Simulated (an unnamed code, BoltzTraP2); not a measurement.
# BaTe: band edges, effective masses and transport

Aim: where do the bands of BaTe have their extrema, how heavy are electrons and holes, and what Seebeck coefficient follows?

Program: the unnamed code. Level of theory: DFT PBE, scalar-relativistic, plane waves, PAW. Results are calculated unless marked as measured.

The database entry behind the starting cell differs from later determinations by our own check (about 2.5 % short), so it need not match the best structure at ambient conditions.

**1. Set-up**

It takes space group Fm-3m (No. 225, cubic). Conventional cell: a = 6.820 Å, b = 6.820 Å, c = 6.820 Å, α = 90.00°, β = 90.00°, γ = 90.00°. Nearest to Ba lie 6 Te at 3.41 Å. Nearest to Te lie 6 Ba at 3.41 Å. Farther neighbours and most contacts between anions are not listed.

**2. A first look on a coarse mesh**

A cheap first run: it tells metal from semiconductor and sets the mesh and the occupations of what follows.

input.yaml reads:

```yaml
crystal:
  lattice:
    - [0.0, 3.41, 3.41]
    - [3.41, 0.0, 3.41]
    - [3.41, 3.41, 0.0]
  atoms:
    - { symbol: Ba, position: [0.0, 0.0, 0.0] }
    - { symbol: Te, position: [0.5, 0.5, 0.5] }
kpoints:
  mp_grid: { grid: [4, 4, 4] }
hamiltonian:
  xc: pbe
scf:
  occupations: { method: gaussian, width: 0.1 }
output:
  forces: true
  stress: true
  eigenvalues: true
```

Launch:

```sh
> dft run input.yaml --threads 2 --pin off --max-ram 5120MiB --backend cpu --events-out ev --progress --plain --runs-dir out
```

Numbers of over 12 decimals in the logs are rounded to 6 here.

The program printed:

```text
Engine: dft, aarch64-unknown-linux-gnu
Pseudopotentials: kind: paw
Pseudopotential: Ba, paw, valence charge 10, recommended cutoff 420 eV (normal), Ba.paw
Pseudopotential: Te, paw, valence charge 16, recommended cutoff 420 eV (normal), Te.paw
Functional definition: PBE
  parameter kappa = 0.804
  parameter beta = 0.066725
  exchange = pbe_x(kappa = kappa, mu = beta*pi^2/3)
  correlation = pbe_c(beta = beta)
Crystal: 2 atoms, lattice volume = 79.304 Å³
Basis set: ecut = 420 eV, 1471 PW (Γ), exchange–correlation on 72×72×72 points (8 copies of the dense FFT grid, shifted against one another)
Bands: 17, of which v1, the nominal top of the filled ones, is band 13 counted from 1 (12 counted from 0)
Symmetry: 48 space group operations
Space group: Fm-3m (ITA 225), of the structure as read, at distance tolerance 4.3e-5 Å
k-points: 8 of 64
Non-local potential: Ba, projectors of the file, l = 0: 3, l = 1: 2, l = 2: 2, l = 3: 2
Non-local potential: Te, projectors of the file, l = 0: 2, l = 1: 2, l = 2: 2, l = 3: 2
PAW form: soft (Blöchl's): semilocal exchange-correlation on the pseudo side does not see the compensation charge
PAW one-centre angular grid: Ba, 194 points (default); XC on 64 Gauss nodes
PAW one-centre angular grid: Te, 590 points (default); XC on 64 Gauss nodes
Initial density: superposition of atomic densities (neutral atoms: chi_scale 0, normalization atom), corrected by the library's trained network
Initial wavefunctions: pseudopotential atomic-orbital guess
Functional: x = pbe(κ = 0.804, μ = 0.219515), c = pbe(β = 0.066725)
SCF iter   1: F=—  HF=-12933.032370 eV  |F-HF|=—  |Δ(HF+E_count)|=         —  Δρ=5.06e-4  dr2=4.17e-4  ethr=1.77e-3  ⟨swp⟩=8.8  Hψ=843  notcnv=0
preconditioner: auto → none  [insulator: Δε(μ)=1.403 eV  Ē_g=11.347 eV  σ=0.100 eV  W_gap=1.00  n_scr=14 (ndim 8)  ℏωp=15.6 eV  f_vac=0.005  D(μ)=0.00/eV (n_scr^D=0)  ε∞_Penn≈2.9]
SCF iter   2: F=—  HF=-12933.031283 eV  |F-HF|=—  |Δ(HF+E_count)|=   1.09e-3  Δρ=2.15e-4  dr2=5.57e-5  ethr=1.60e-6  ⟨swp⟩=2.6  Hψ=333  notcnv=0
SCF iter   3: F=—  HF=-12933.031317 eV  |F-HF|=—  |Δ(HF+E_count)|=   3.33e-5  Δρ=8.98e-5  dr2=1.45e-5  ethr=2.14e-7  ⟨swp⟩=2.4  Hψ=215  notcnv=0
SCF iter   4: F=—  HF=-12933.031312 eV  |F-HF|=—  |Δ(HF+E_count)|=   4.27e-6  Δρ=2.23e-5  dr2=2.05e-7  ethr=5.58e-8  ⟨swp⟩=2.2  Hψ=229  notcnv=0
iter 5 did not close the SCF: its close was put off for the readings that it lacked (scf_convergence_deferred on its scf_iter line)
SCF iter   5: F=-12933.031313 eV  HF=-12933.031313 eV  |F-HF|=1.09e-7  |Δ(HF+E_count)|=   7.08e-7  Δρ=7.32e-6  dr2=1.91e-8  ethr=7.87e-10  ⟨swp⟩=2.0  Hψ=223  notcnv=0
SCF iter   6: F=-12933.031313 eV  HF=-12933.031313 eV  |F-HF|=2.62e-9  |Δ(HF+E_count)|=   1.16e-7  Δρ=1.59e-6  dr2=2.54e-9  ethr=7.35e-11  ⟨swp⟩=4.4  Hψ=647  notcnv=0
SCF 1 converged in 6 iterations: F = -12933.031313 eV  dr2 = 2.54e-9
  greatest PAW one-centre occupation: 0.998 electrons in one spin orbital (limit 2), on the Te atom at site 1 (counted from 0), in its partial waves of l = 2
SCF converged after 6 iterations
Free energy (F): -12933.031313 eV
Harris-Foulkes:  -12933.031313 eV  (|F-HF|=2.62e-9)
Internal energy: -12933.031313 eV  (E = F + TS)
E sigma→0 (E₀):  -12933.031313 eV
Fermi energy:    7.950826 eV
--- Per-component energies (eV) ---
  E_band       = -311.534928
  E_kinetic    = 351.826221
  E_local      = -1764.251445  (includes V_loc(G=0)·N_el)
  E_nonlocal   = -252.600242
  E_hartree    = 1006.337414
  E_xc         = -294.216835
  E_vxc        = -242.238364  (∫ρ·V_xc dr)
  E_paw        = -9888.878141  (= ΣΔE_a)
  E_vpaw       = -416.947699  (= ΣTr[D̂ρ^β])
  E_aug_tail   = -0.000206  (compensation charges beyond the density's cutoff)
  E_ewald      = -2091.248078
  E_smearing   = -0.000000  (= −TS)
  E_closure    = 0.000000  (closes the sum)
  Σ components = -12933.031313   (vs F -12933.031313, Δ=0.00e0)
--- Forces (eV/Å), atoms counted from 1 ---
  atom   1  Ba    -0.00000000     0.00000000     0.00000000
  atom   2  Te     0.00000000     0.00000000     0.00000000
  max |Σ_I F_I| component: 1.75e-29 eV/Å
--- Stress (GPa, compression-positive) ---
        3.890898       0.000000      -0.000000
       -0.000000       3.890898      -0.000000
        0.000000       0.000000       3.890898
  P = ⅓ Tr σ = 3.8909 GPa (38.909 kbar)
--- Band table (eV; the first three rows and the last of 8) ---
  k-point 0: bands = [... 9 lower, -2.4155, 7.2401, 7.2401, 7.2401, 10.1963, 10.1963, 10.1963, 10.5513]
  k-point 1: bands = [... 9 lower, -1.8951, 5.8014, 6.5110, 6.5110, 10.3912, 10.9505, 10.9505, 12.5272]
  k-point 2: bands = [... 9 lower, -1.4311, 4.8599, 6.0184, 6.0184, 11.4694, 12.2709, 12.3821, 12.3821]
  k-point 7: bands = [... 9 lower, -1.8930, 5.8734, 6.3250, 6.3250, 10.7810, 10.7810, 12.3702, 12.7479]
```

The job ended after 0.64 s (2 threads of Arm Neoverse V2, shared host; peak memory 0.32 GiB; 1.1 s of CPU time).

In the SCF lines HF is the Harris–Foulkes energy and dr2 the Hartree energy of the density residual, in eV; the loop may stop once dr2 is under the threshold and the program's other checks hold. Hψ counts applications of the Hamiltonian.

A gap read on the k-mesh alone can miss the band edges.

Numbers from this step:

```
free energy                         : -12933.0313 eV
pressure                            : 3.891 GPa
energy per atom                     : -6466.5157 eV
volume per atom                     : 39.65 Å³
VBM k                               : 0, 0, 0
CBM k                               : 0, -0.5, -0.5
gap on the ground-state mesh        : 1.421 eV
direct gap on the ground-state mesh : 1.763 eV
```

The cell starts compressed (3.9 GPa), and the mesh shows a gap of 1.42 eV.

**3. Relaxation**

Band edges move by tens of meV for each per cent of volume, so cell and ions are relaxed before anything is read from the bands.

input.yaml, the sections that differ from step 2:

```yaml
kpoints:
  mp_grid: { grid: [8, 8, 8] }
scf:
  occupations: { method: gaussian, width: 0.02 }
relax:
  adjacent_minimum: "off"
  f_tol: 0.005
  max_steps: 80
  cell: { stress_tol: 0.05 }
# crystal, hamiltonian, output: as in step 2
```

The program printed:

```text
[...]
Crystal: 2 atoms, lattice volume = 79.304 Å³
Basis set: ecut = 420 eV, 1471 PW (Γ), exchange–correlation on 72×72×72 points (8 copies of the dense FFT grid, shifted against one another)
Bands: 17, of which v1, the nominal top of the filled ones, is band 13 counted from 1 (12 counted from 0)
Symmetry: 48 space group operations
[...]
k-points: 29 of 512
[...]
SCF iter   1: F=—  HF=-12933.043516 eV  |F-HF|=—  |Δ(HF+E_count)|=         —  Δρ=7.37e-4  dr2=1.07e-3  ethr=1.77e-3  ⟨swp⟩=9.9  Hψ=3293  notcnv=0
[...]
SCF iter   6: F=-12933.042504 eV  HF=-12933.042504 eV  |F-HF|=7.31e-10  |Δ(HF+E_count)|=   8.90e-9  Δρ=1.49e-6  dr2=3.64e-9  ethr=3.85e-10  ⟨swp⟩=6.3  Hψ=2575  notcnv=0
SCF 1 converged in 6 iterations: F = -12933.042504 eV  dr2 = 3.64e-9
[...]
relax step   1: F+E_penalty+E_count = -12933.04250415 eV  Δ(F+E_penalty+E_count) = +0.000e0 eV  max|allowed force component| = 1.703e-29 eV/Å  Δτ_max = 0.0000 Å  P = +3.808 GPa  Ω = 79.304 Å³  (6 SCF iters, dr2 threshold 1.00e-7 eV, accepted)
Crystal: 2 atoms, lattice volume = 89.217 Å³
Basis set: ecut = 420 eV, 1807 PW (Γ), exchange–correlation on 72×72×72 points (8 copies of the dense FFT grid, shifted against one another)
[...]
iter 1 solved again at ethr=1.35e-4 eV; its pass at ethr=3.10e-3 eV (dr2=3.50e-2 eV) is discarded
[...]
SCF iter   6: F=-12933.136371 eV  HF=-12933.136371 eV  |F-HF|=7.32e-9  |Δ(HF+E_count)|=   6.04e-7  Δρ=4.01e-6  dr2=1.88e-8  ethr=7.69e-10  ⟨swp⟩=7.6  Hψ=2951  notcnv=0
SCF 2 converged in 6 iterations: F = -12933.136371 eV  dr2 = 1.88e-8
[...]
relax step   2: F+E_penalty+E_count = -12933.13637080 eV  Δ(F+E_penalty+E_count) = -9.387e-2 eV  max|allowed force component| = 1.269e-29 eV/Å  Δτ_max = 0.0000 Å  P = -0.337 GPa  Ω = 89.217 Å³  energy of the carried Pulay correction = -5.816e-4 eV  (6 SCF iters, dr2 threshold 2.00e-7 eV, accepted)
Crystal: 2 atoms, lattice volume = 88.320 Å³
Basis set: ecut = 420 eV, 1759 PW (Γ), exchange–correlation on 72×72×72 points (8 copies of the dense FFT grid, shifted against one another)
[...]
SCF iter   4: F=-12933.137528 eV  HF=-12933.137528 eV  |F-HF|=7.42e-9  |Δ(HF+E_count)|=   2.61e-6  Δρ=6.19e-6  dr2=5.29e-8  ethr=7.69e-10  ⟨swp⟩=5.8  Hψ=3082  notcnv=0
SCF 3 converged in 4 iterations: F = -12933.137528 eV  dr2 = 5.29e-8
relax step   3: F+E_penalty+E_count = -12933.13752796 eV  Δ(F+E_penalty+E_count) = -1.157e-3 eV  max|allowed force component| = 8.957e-30 eV/Å  Δτ_max = 0.0000 Å  P = -0.056 GPa  Ω = 88.320 Å³  energy of the carried Pulay correction = -5.318e-4 eV  (4 SCF iters, dr2 threshold 2.00e-7 eV, accepted)
[...]
relax step   4: F+E_penalty+E_count = -12933.13756864 eV  Δ(F+E_penalty+E_count) = -4.069e-5 eV  max|allowed force component| = 6.229e-30 eV/Å  Δτ_max = 0.0000 Å  P = +0.001 GPa  Ω = 88.143 Å³  energy of the carried Pulay correction = -5.219e-4 eV  (4 SCF iters, dr2 threshold 7.90e-9 eV, accepted)
[...]
SCF iter   6: F=-12933.138054 eV  HF=-12933.138054 eV  |F-HF|=7.46e-11  |Δ(HF+E_count)|=   1.47e-8  Δρ=7.67e-8  dr2=5.51e-12  ethr=1.00e-12  ⟨swp⟩=7.0  Hψ=2543  notcnv=0
SCF 5 converged in 6 iterations: F = -12933.138054 eV  dr2 = 5.51e-12
relax step   5: F+E_penalty+E_count = -12933.13805434 eV  Δ(F+E_penalty+E_count) = -4.857e-4 eV  max|allowed force component| = 1.320e-29 eV/Å  Δτ_max = 0.0000 Å  P = -0.000 GPa  Ω = 88.143 Å³  stress off target by 2.31e-4 GPa  SCF on the basis re-selected at this cell (its energy is not comparable with the rows above)  (6 SCF iters)
basis re-selected at this cell: Δ(F+E_penalty+E_count) = -4.857e-4 eV, ΔP = -0.001 GPa vs the last step (what re-selecting the basis moved, of the pressure what is left beyond the Pulay correction that the steps carried, after the strain that the cell walked since its last selection, with what the two solves' SCF thresholds leave and, on support functions, any second-order correction that the steps lacked; it is no m [...]
SCF converged after 6 iterations
Free energy (F): -12933.138054 eV
[...]
Internal energy: -12933.138054 eV  (E = F + TS)
E sigma→0 (E₀):  -12933.138054 eV
Fermi energy:    6.937259 eV
[...]
--- Stress (GPa, compression-positive) ---
       -0.000231      -0.000000      -0.000000
       -0.000000      -0.000231      -0.000000
       -0.000000      -0.000000      -0.000231
  P = ⅓ Tr σ = -0.0002 GPa (-0.002 kbar)
--- Band table (eV; the first three rows and the last of 29) ---
  k-point 0: bands = [... 9 lower, -3.3220, 6.1097, 6.1097, 6.1097, 8.9810, 9.1308, 9.1308, 9.1308]
  k-point 1: bands = [... 9 lower, -3.2204, 5.6312, 5.9042, 5.9042, 9.1115, 9.3128, 9.3128, 9.6450]
  k-point 2: bands = [... 9 lower, -2.9845, 4.8317, 5.5131, 5.5131, 9.2597, 9.8012, 9.8012, 10.8581]
  k-point 28: bands = [... 9 lower, -2.9473, 4.9296, 5.2365, 5.2365, 9.6328, 9.6328, 10.9179, 11.1968]
--- Relaxed structure (4 steps of the walk, 4 accepted, 1 SCFs on fresh bases) ---
  F+E_penalty+E_count = -12933.13805434 eV   max|allowed force component| = 1.320e-29 eV/Å   (the final SCF, on the basis selected at the relaxed cell)
  cell:  # Å, volume = 88.1427 Å³
    - [0, 3.532256, 3.532256]
    - [3.532256, 0, 3.532256]
    - [3.532256, 3.532256, 0]
  atoms:
    - { symbol: Ba, position: [0, 0, 0] }
    - { symbol: Te, position: [0.5, 0.5, 0.5] }
```

Wall time 7.8 s (2 threads); peak memory 0.39 GiB.

The steps of the relaxation:

```csv
step,energy less that of the first step (eV),largest force component (eV/Å),pressure (GPa),volume (Å³)
1,0.0000,0.0000,3.81,79.30
2,-0.0939,0.0000,-0.34,89.22
3,-0.0950,0.0000,-0.06,88.32
4,-0.0951,0.0000,0.00,88.14
5*,-0.0956,0.0000,0.00,88.14
```

Relaxation steps marked * repeat the geometry before them on a plane-wave basis chosen anew for their cell, so energy and pressure can jump there.

The run keeps the 48 symmetry operations that it works with, so distortions that break them were not tested.

```csv
"conventional cell, symmetrised",before,after,change
a (Å),6.820,7.065,+3.6 %
b (Å),6.820,7.065,+3.6 %
c (Å),6.820,7.065,+3.6 %
volume (Å³/atom),39.65,44.07,+11.1 %
```

The relaxed structure:

```xyz
2
Lattice="0.0000 3.5323 3.5323 3.5323 0.0000 3.5323 3.5323 3.5323 0.0000" Properties=species:S:1:pos:R:3 pbc="T T T"
Ba    0.0000    0.0000    0.0000
Te    3.5323    3.5323    3.5323
```

This step gave:

* free energy: -12933.1381 eV
* pressure: -2.31e-4 GPa
* energy per atom: -6466.5690 eV
* volume per atom: 44.07 Å³
* gap on the ground-state mesh: 1.655 eV
* direct gap on the ground-state mesh: 2.009 eV

The relaxation ends with a pressure of 0.00 GPa.

**4. Relaxing the structure**

This relaxation starts from the cell in which the run before ended, with a plane-wave basis chosen for that cell.

Changes to input.yaml since step 3:

```diff
@@ -2,5 +2,5 @@
   lattice:
-    - [0.0, 3.41, 3.41]
-    - [3.41, 0.0, 3.41]
-    - [3.41, 3.41, 0.0]
+    - [0.0, 3.5322558747, 3.5322558747]
+    - [3.5322558747, 0.0, 3.5322558747]
+    - [3.5322558747, 3.5322558747, 0.0]
   atoms:
```

The program printed:

```text
[...]
Crystal: 2 atoms, lattice volume = 88.143 Å³
Basis set: ecut = 420 eV, 1759 PW (Γ), exchange–correlation on 72×72×72 points (8 copies of the dense FFT grid, shifted against one another)
Bands: 17, of which v1, the nominal top of the filled ones, is band 13 counted from 1 (12 counted from 0)
Symmetry: 48 space group operations
[...]
k-points: 29 of 512
[...]
k-point 28: bands = [... 9 lower, -2.9473, 4.9296, 5.2365, 5.2365, 9.6328, 9.6328, 10.9179, 11.1968]
--- Relaxed structure (1 steps of the walk, 1 accepted, 1 SCFs on fresh bases) ---
[...]
cell:  # Å, volume = 88.1427 Å³
    - [0.0, 3.5322558747, 3.5322558747]
    - [3.5322558747, 0.0, 3.5322558747]
    - [3.5322558747, 3.5322558747, 0.0]
  atoms:
    - { symbol: Ba, position: [0.0, 0.0, 0.0] }
    - { symbol: Te, position: [0.500000, 0.500000, 0.500000] }
[key lines of the parts left out:]
SCF converged after 4 iterations
Free energy (F): -12933.138054 eV
Fermi energy:    6.937256 eV
P = ⅓ Tr σ = -0.0002 GPa (-0.002 kbar)
```

It took 3.4 s on 2 threads; peak memory 0.39 GiB.

Little changed from the start: no atom moved by 0.005 Å and no cell edge by 0.1 %.

This step gave:

```yaml
pressure: -2.26e-4 GPa
```

**5. Tighter thresholds**

The runs that follow take small differences, which need a base closer to rest than an ordinary relaxation gives.

input.yaml, the sections that differ from step 4:

```yaml
scf:
  occupations: { method: fixed }
relax:
  adjacent_minimum: "off"
  f_tol: 0.001
  max_steps: 60
  cell: { stress_tol: 0.01 }
# crystal, kpoints, hamiltonian, output: as in step 4
```

The program printed:

```text
[...]
Crystal: 2 atoms, lattice volume = 88.143 Å³
Basis set: ecut = 420 eV, 1759 PW (Γ), exchange–correlation on 72×72×72 points (8 copies of the dense FFT grid, shifted against one another)
Bands: 17, of which v1, the nominal top of the filled ones, is band 13 counted from 1 (12 counted from 0)
Symmetry: 48 space group operations
[...]
k-points: 29 of 512
[...]
k-point 28: bands = [... 9 lower, -2.9473, 4.9296, 5.2365, 5.2365, 9.6328, 9.6328, 10.9179, 11.1968]
--- Relaxed structure (1 steps of the walk, 1 accepted, 1 SCFs on fresh bases) ---
[...]
cell:  # Å, volume = 88.1427 Å³
    - [0.0, 3.5322558747, 3.5322558747]
    - [3.5322558747, 0.0, 3.5322558747]
    - [3.5322558747, 3.5322558747, 0.0]
  atoms:
    - { symbol: Ba, position: [0.0, 0.0, 0.0] }
    - { symbol: Te, position: [0.500000, 0.500000, 0.500000] }
[key lines of the parts left out:]
SCF converged after 7 iterations
Free energy (F): -12933.138054 eV
Fermi energy:    6.109701 eV
P = ⅓ Tr σ = -0.0002 GPa (-0.002 kbar)
```

It took 3.6 s on 2 threads; peak memory 0.38 GiB; 6.9 s of CPU time.

Little changed from the start: no atom moved by 0.005 Å and no cell edge by 0.1 %.

This step gave:

* pressure: -2.28e-4 GPa

(Part 1 of 4 ends here.)

[Launcher and loader lines and one remark on files are left out of these logs.]

[Logs are printed without paths, hosts, clocks, repeated set-up lines and the standing remarks that a program may print on its own settings, such as how far it seeks lower states.]

[Hosts, paths, dates, database ids (printed as entryN), source tags and the programs' standing remarks are cut or masked in the printed files.]
